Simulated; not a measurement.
```xyz
10
Lattice="4.067 0.004 -0.001 2.022 5.995 -0.018 2.027 2.077 5.613" Properties=species:S:1:pos:R:3 pbc="T T T" subject="The energy per atom of AlCu (P-1)" method="plane-wave PAW DFT, r2SCAN; relaxation of a reference phase for chemical potentials; PAW set soft_1" program="unnamed code" settings="cutoff 500 eV, 10×7×7 k-mesh, smearing width 0.05 eV, PAW set soft 1" cost="1 run, 6.1 min in all on 4 threads of Arm Neoverse V1, shared host (the runs of this entry)" formation_energy_from_al_fcc_and_cu_fcc="-0.235 eV/atom" volume_per_atom_start_and_end="13.64 and 13.70 Å³" cell_vectors_at_the_end_lengths="4.067, 6.327, 6.319 Å"
Al    4.058    4.038    2.797
Al    6.090    4.537    4.762
Al    2.026    3.540    0.832
Al    6.084    7.549    4.245
Al    2.032    0.527    1.349
Cu    0.000    0.000    0.000
Cu    4.062    2.016    1.541
Cu    4.054    6.060    4.053
Cu    6.089    5.559    2.487
Cu    2.027    2.517    3.107
```

[Logs are printed without paths, hosts, clocks, repeated set-up lines and the standing remarks that a program may print on its own settings, such as how far it seeks lower states.]

[Hosts, paths, dates, database ids (printed as entryN), source tags and the programs' standing remarks are cut or masked in the printed files.]
